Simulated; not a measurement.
# TlS (Pm-3m): following an unstable mode

Which phase does TlS (Pm-3m) fall into along its unstable mode, and how much energy does it gain?

Program: an electronic-structure code. Level of theory: DFT LDA, scalar-relativistic, plane waves, norm-conserving pseudopotentials. Results are calculated unless marked as measured.

Report form: the programs' logs are mostly left out.

## (1) Set-up

The structure is cubic, space group Pm-3m (No. 221). Conventional cell: a = 3.475 Å, b = 3.475 Å, c = 3.475 Å, α = 90.00°, β = 90.00°, γ = 90.00°. Tl has 8 S at 3.01 Å nearest. Nearest to S lie 8 Tl at 3.01 Å. Farther neighbours and most contacts between anions are not listed.

## (2) Response at finite wavevector

The cell comes from relaxations at this level that are not shown. Stability and thermal properties need the whole zone. Linear response on a 4×4×4 q mesh gives force constants as far as a supercell of that size would.

Input file input.yaml:

```yaml
crystal:
  lattice:
    - [3.4754270831, 0.0, 0.0]
    - [0.0, 3.4754270831, 0.0]
    - [0.0, 0.0, 3.4754270831]
  atoms:
    - { symbol: Tl, position: [0.5, 0.5, 0.5] }
    - { symbol: S, position: [0.0, 0.0, 0.0] }
kpoints:
  mp_grid: { grid: [12, 12, 12] }
hamiltonian:
  xc: lda
  pseudopotentials: { kind: nc }
scf:
  occupations: { method: methfessel_paxton, width: 0.15 }
output:
  eigenvalues: true
phonons:
  method: dfpt
  qmesh: [4, 4, 4]
  temperatures: { t_max: 1000, t_step: 50 }
  qpath:
    path:
      - [[0.0, 0.0, 0.0], [0.0, 0.5, 0.0], [0.5, 0.5, 0.0], [0.0, 0.0, 0.0], [0.5, 0.5, 0.5], [0.0, 0.5, 0.0]]
      - [[0.5, 0.5, 0.5], [0.5, 0.5, 0.0]]
    npoints: 10
```

Run with:

```bash
$ dft run input.yaml --threads 4 --pin off --max-ram 7168MiB --backend cpu --events-out ev --progress --plain --runs-dir out
```

The job ended after 5.9 min (4 threads of Arm Neoverse V2, shared host; peak memory 3.1 GiB).

This step gave:

| Property | Result |
| --- | --- |
| volume per atom | 20.99 Å³ |
| gap on the k-mesh | 0 eV |
| sum-rule residual before enforcement | 7.16e-5 eV/Å² |
| lowest frequency on the path | -129.8 cm⁻¹ |
| point group | m-3m |
| highest frequency on the path or at a solved wavevector | 195.8 cm⁻¹ |
| highest optical mode at the zone centre (no LO-TO term) | 64.47 cm⁻¹ |
| lowest optical zone-centre mode | 64.47 cm⁻¹ |
| lowest mode on the q mesh (acoustic modes at Γ apart) | -129.8 cm⁻¹ |

Frequencies (cm⁻¹) solved at each irreducible wavevector; negative means imaginary. Frequencies by wavevector, by row:

| q in reciprocal lattice units | star | mode 1 | mode 2 | mode 3 | mode 4 | mode 5 | mode 6 |
| --- | --- | --- | --- | --- | --- | --- | --- |
| 0 0 0 | 1 | 0 | 0 | 0 | 64.5 | 64.5 | 64.5 |
| 0 0 0.25 | 6 | -52.2 | -52.2 | 24.4 | 24.4 | 64.5 | 142 |
| 0 0 -0.5 | 3 | -50.2 | -50.2 | 25.6 | 25.6 | 89.5 | 147.3 |
| 0 0.25 0.25 | 12 | -104.8 | 20.3 | 48.5 | 67.6 | 118 | 156.6 |
| 0 0.25 -0.5 | 12 | -109 | 18 | 49.3 | 79.6 | 145.8 | 163.5 |
| 0 -0.5 -0.5 | 3 | -129.8 | -12.3 | 65.8 | 65.8 | 195.8 | 195.8 |
| 0.25 0.25 0.25 | 8 | 51.9 | 51.9 | 62.8 | 114.1 | 148.2 | 148.2 |
| 0.25 0.25 -0.5 | 12 | 46.1 | 55.8 | 75.1 | 131.1 | 133.1 | 167.4 |
| 0.25 -0.5 -0.5 | 6 | 52.4 | 69 | 69 | 134.1 | 183 | 183 |
| -0.5 -0.5 -0.5 | 1 | 72.4 | 72.4 | 72.4 | 183.8 | 183.8 | 183.8 |

Interpolated from a 4×4×4 q mesh. Phonon branches along the path, in cm⁻¹:

| point | branch 1 | branch 2 | branch 3 | branch 4 | branch 5 | branch 6 |
| --- | --- | --- | --- | --- | --- | --- |
| Γ | 0 | 0 | 0 | 64 | 64 | 64 |
| halfway | -52 | -52 | 24 | 24 | 64 | 142 |
| X | -50 | -50 | 26 | 26 | 89 | 147 |
| halfway | -109 | 18 | 49 | 80 | 146 | 164 |
| M | -130 | -12 | 66 | 66 | 196 | 196 |
| halfway | -105 | 20 | 48 | 68 | 118 | 157 |
| Γ | 0 | 0 | 0 | 64 | 64 | 64 |
| halfway | 52 | 52 | 63 | 114 | 148 | 148 |
| R | 72 | 72 | 72 | 184 | 184 | 184 |
| halfway | 46 | 56 | 75 | 131 | 133 | 167 |
| X | -50 | -50 | 26 | 26 | 89 | 147 |
| jump to R | 72 | 72 | 72 | 184 | 184 | 184 |
| halfway | 52 | 69 | 69 | 134 | 183 | 183 |
| M | -130 | -12 | 66 | 66 | 196 | 196 |

Symmetry leaves 10 wavevectors to solve. The lowest mode among them, the acoustic zeros apart, lies at q = (0, -0.5, -0.5) and is imaginary, 129.8i cm⁻¹, so the energy falls along it.

## (3) The mode frozen in, largest atomic shift 0 Å

The mode followed lies at q = (0, 0.25, -0.5) with frequency 109.0i cm⁻¹, one of the unstable modes though not the softest. At small amplitude the distorted cell has space group no. 67 by a symmetry search on the positions. The undistorted cell that holds it gives the zero of energy on the same k mesh.

System of this step: TlS. It takes space group Pm-3m (No. 221, cubic). Conventional cell: a = 3.475 Å, b = 3.475 Å, c = 3.475 Å, α = 90.00°, β = 90.00°, γ = 90.00°. Nearest to Tl lie 8 S at 3.01 Å. Nearest to S lie 8 Tl at 3.01 Å. Farther neighbours and most contacts between anions are not listed.

Input file input.yaml:

```yaml
crystal:
  lattice:
    - [-3.4754270831, 0.0, 0.0]
    - [0.0, 0.0, -6.9508541661]
    - [0.0, -6.9508541661, -3.4754270831]
  atoms:
    - { symbol: Tl, position: [0.5, 0.625, 0.25] }
    - { symbol: Tl, position: [0.5, 0.125, 0.25] }
    - { symbol: Tl, position: [0.5, 0.375, 0.75] }
    - { symbol: Tl, position: [0.5, 0.875, 0.75] }
    - { symbol: S, position: [0.0, 0.75, 0.5] }
    - { symbol: S, position: [0.0, 0.25, 0.5] }
    - { symbol: S, position: [0.0, 0.5, 1.0] }
    - { symbol: S, position: [0.0, 1.0, 1.0] }
kpoints:
  mp_grid: { grid: [10, 6, 6] }
hamiltonian:
  xc: lda
  pseudopotentials: { kind: nc }
scf:
  occupations: { method: methfessel_paxton, width: 0.15 }
output:
  forces: true
  stress: true
  eigenvalues: true
```

It took 20 s on 4 threads; peak memory 1.3 GiB; 81 s of CPU time.

Numbers from this step:

- pressure: 3.36e-4 GPa
- energy from the undistorted cell: 0 meV/atom

The run ends at a pressure of 0.00 GPa.

## (4) The mode frozen in, largest atomic shift 0.45 Å

The atoms are moved along the unstable eigenvector, the largest shift by 0.45 Å, with the cell fixed.

input.yaml, as its differences from that of step 3:

```diff
@@ -10,4 +10,4 @@
     - { symbol: Tl, position: [0.5, 0.875, 0.75] }
-    - { symbol: S, position: [0.0, 0.75, 0.5] }
-    - { symbol: S, position: [0.0, 0.25, 0.5] }
+    - { symbol: S, position: [0.1294804895, 0.75, 0.5] }
+    - { symbol: S, position: [-0.1294804895, 0.25, 0.5] }
     - { symbol: S, position: [0.0, 0.5, 1.0] }
```

Wall time 19 s (4 threads); peak memory 1.3 GiB.

Numbers from this step:

```
pressure                         : 1.354 GPa
energy from the undistorted cell : -15.49 meV/atom
```

The energy, extrapolated to zero smearing, is -15.49 meV/atom against the undistorted cell.

The run ends at a pressure of 1.35 GPa, with forces up to 0.51 eV/Å.

## (5) Energy along the mode, all amplitudes (two of the runs are shown above)

An imaginary frequency means negative curvature, so the energy should fall and then rise again as anharmonic terms take over.

Numbers from this step:

- depth at the lowest point sampled: 15.49 meV/atom
- largest atomic shift at that point: 0.45 Å

Energy from the parent against largest atomic shift:

| largest atomic shift (Å) | energy from the parent (meV/atom) |
| --- | --- |
| 0.000 | 0 |
| 0.040 | -0.434 |
| 0.080 | -1.70 |
| 0.140 | -4.79 |
| 0.220 | -9.75 |
| 0.320 | -14.6 |
| 0.450 | -15.5 |
| 0.600 | -6.35 |

Displacement at unit largest shift by atom:

| atom | x (Å) | y (Å) | z (Å) | size |
| --- | --- | --- | --- | --- |
| Tl1 | 0.00 | 0.00 | 0.00 | 0.00 |
| Tl2 | 0.00 | 0.00 | 0.00 | 0.00 |
| Tl3 | 0.00 | 0.00 | 0.00 | 0.00 |
| Tl4 | 0.00 | 0.00 | 0.00 | 0.00 |
| S5 | -1.00 | 0.00 | 0.00 | 1.00 |
| S6 | 1.00 | 0.00 | 0.00 | 1.00 |
| S7 | 0.00 | 0.00 | 0.00 | 0.00 |
| S8 | 0.00 | 0.00 | 0.00 | 0.00 |

The lowest of the steps tried is at 0.45 Å, 15.5 meV/atom below the parent; the bottom of the well need not coincide with a step.

## (6) Relaxing from the distorted cell

Starting from the lowest point found, all atoms and the cell are let go, so that strain and other modes of the same symmetry can join in.

input.yaml, as its differences from that of step 4:

```diff
@@ -25 +25,6 @@
   eigenvalues: true
+relax:
+  adjacent_minimum: "off"
+  f_tol: 0.002
+  max_steps: 120
+  cell: { stress_tol: 0.03 }
```

Run time: 2.5 min. Hardware: 4 threads; peak memory 1.4 GiB.

Relaxation path:

| step | energy less that of the first step (eV) | largest force component (eV/Å) | pressure (GPa) | volume (Å³) |
| --- | --- | --- | --- | --- |
| 1 | 0.0000 | 0.5095 | 1.35 | 167.91 |
| 2 | 0.0915 | 0.9160 | -0.23 | 174.87 |
| 3 | -0.0994 | 0.1134 | -0.08 | 172.15 |
| 4 | -0.1095 | 0.0321 | 0.20 | 172.56 |
| 5 | -0.1109 | 0.0200 | -0.11 | 174.08 |
| 6 | -0.1113 | 0.0008 | 0.00 | 173.75 |
| 7* | -0.1122 | 0.0007 | 0.01 | 173.75 |

Relaxation steps marked * repeat the geometry before them on a plane-wave basis chosen anew for their cell, so energy and pressure can jump there. Relaxation step 2 was tried and not accepted.

Forces are held to the 8 operations that the run works with; a distortion that breaks them can't arise in this run.

| conventional cell, symmetrised | before | after | change |
| --- | --- | --- | --- |
| a (Å) | 6.951 | 6.960 | +0.1 % |
| b (Å) | 13.902 | 13.945 | +0.3 % |
| c (Å) | 3.475 | 3.580 | +3.0 % |
| volume (Å³/atom) | 20.99 | 21.72 | +3.5 % |

The atoms that moved most (Å, as changes of fractional coordinates times the final cell):

| atom | dx | dy | dz | length |
| --- | --- | --- | --- | --- |
| S6 | 0.163 | 0.000 | 0.000 | 0.163 |
| S5 | -0.163 | 0.000 | 0.000 | 0.163 |
| Tl4 | 0.000 | -0.084 | 0.000 | 0.084 |
| Tl3 | 0.000 | -0.084 | 0.000 | 0.084 |
| Tl2 | 0.000 | 0.084 | 0.000 | 0.084 |
| Tl1 | 0.000 | 0.084 | 0.000 | 0.084 |

This step gave:

- pressure: 0.009911 GPa
- volume per atom: 21.72 Å³

The distorted start has space group Cmme; the relaxation ends in Cmme.

## (7) The new phase in its own primitive cell

The relaxed structure is symmetrised, reduced to its primitive cell and relaxed tightly, as its phonons need.

Input file input.yaml:

```yaml
crystal:
  lattice:
    - [3.4801045772, -6.9726147646, 0.0]
    - [3.4801045772, 6.9726147646, 0.0]
    - [0.0, 0.0, 3.5801433298]
  atoms:
    - { symbol: Tl, position: [0.8690104817, 0.6309895183, 0.5] }
    - { symbol: Tl, position: [0.3690104817, 0.1309895183, 0.5] }
    - { symbol: Tl, position: [0.1309895183, 0.3690104817, 0.5] }
    - { symbol: Tl, position: [0.6309895183, 0.8690104817, 0.5] }
    - { symbol: S, position: [0.25, 0.75, 0.8250668669] }
    - { symbol: S, position: [0.75, 0.25, 0.1749331331] }
    - { symbol: S, position: [0.5, 0.5, 0.0] }
    - { symbol: S, position: [0.0, 0.0, 0.0] }
kpoints:
  mp_grid: { grid: [6, 6, 10] }
hamiltonian:
  xc: lda
  pseudopotentials: { kind: nc }
scf:
  occupations: { method: methfessel_paxton, width: 0.15 }
output:
  forces: true
  stress: true
  eigenvalues: true
relax:
  adjacent_minimum: "off"
  f_tol: 0.001
  max_steps: 60
  cell: { stress_tol: 0.01 }
```

Elapsed: 93 s, on 4 threads; peak memory 1.4 GiB.

Little changed from the start: no atom moved by 0.005 Å and no cell edge by 0.1 %.

Numbers from this step:

| Property | Result |
| --- | --- |
| pressure | 6.47e-4 GPa |

The largest force component left is 0.11 meV/Å and the pressure is 0.001 GPa, within the tolerances set. The cell now holds 21.72 Å³/atom.

## (8) The phases reached

The phases reached along the modes that were followed are set side by side.

Energies are those of the first relaxation, on the mesh of the frozen mode; space group, volume and gap are those of the last relaxation. Phases, by row:

| mode frozen in | space group | energy from parent (meV/atom) | volume (Å³/atom) | gap on mesh (eV) | lowest zone-centre optical mode (cm⁻¹) | largest shift (Å) |
| --- | --- | --- | --- | --- | --- | --- |
| parent | Pm-3m | 0 | 20.99 | 0 | – | – |
| q = (0, -0.5, -0.5), 130i cm⁻¹ | P4/nmm | -59.04 | 22.87 | 0 | 21.1 | 0.626 |
| q = (0, 0.25, -0.5), 109i cm⁻¹ | Cmme | -29.47 | 21.72 | 0 | – | 0.626 |

## (9) Outcome

* unstable mode of the parent: q = (0, 0.25, -0.5), 109i cm⁻¹
* depth at the lowest point sampled: 15.5 meV/atom
* largest atomic shift at that point: 0.45 Å
* space group reached (within 0.01 Å): Cmme
* energy gained over the parent (first relaxation, on the mesh of the frozen mode): 29.5 meV/atom
* volume per atom, phase reached: 21.7 Å³

**Reading.** Along this mode the structure falls into Cmme, 29.5 meV/atom below the parent. At the parent's cell the well is 15.49 meV/atom deep on the steps tried, with its lowest point at a shift of 0.45 Å. Relaxing atoms and cell changes the gain by +13.99 meV/atom against the lowest step (energies at zero smearing). The modes of the phase reached were not computed on this path. Of the 2 patterns followed to their end from this parent, this one ends 29.6 meV/atom above the lowest, P4/nmm. Each path keeps the symmetry of its pattern, so a lower phase may lie along a pattern not tried. With no gap, or one that is small against the smearing, the frequencies hang on the k mesh and the smearing, most of all near Kohn anomalies. The phonon runs are without spin polarisation, although the cell has an odd electron count. Spin-orbit coupling is left out, which can matter for the heavy elements here. A phonon run warned that its eigensolver left some bands unconverged in a pass.

[Logs are printed without paths, hosts, clocks, repeated set-up lines and the standing remarks that a program may print on its own settings, such as how far it seeks lower states.]

[Hosts, paths, dates, database ids (printed as entryN), source tags and the programs' standing remarks are cut or masked in the printed files.]
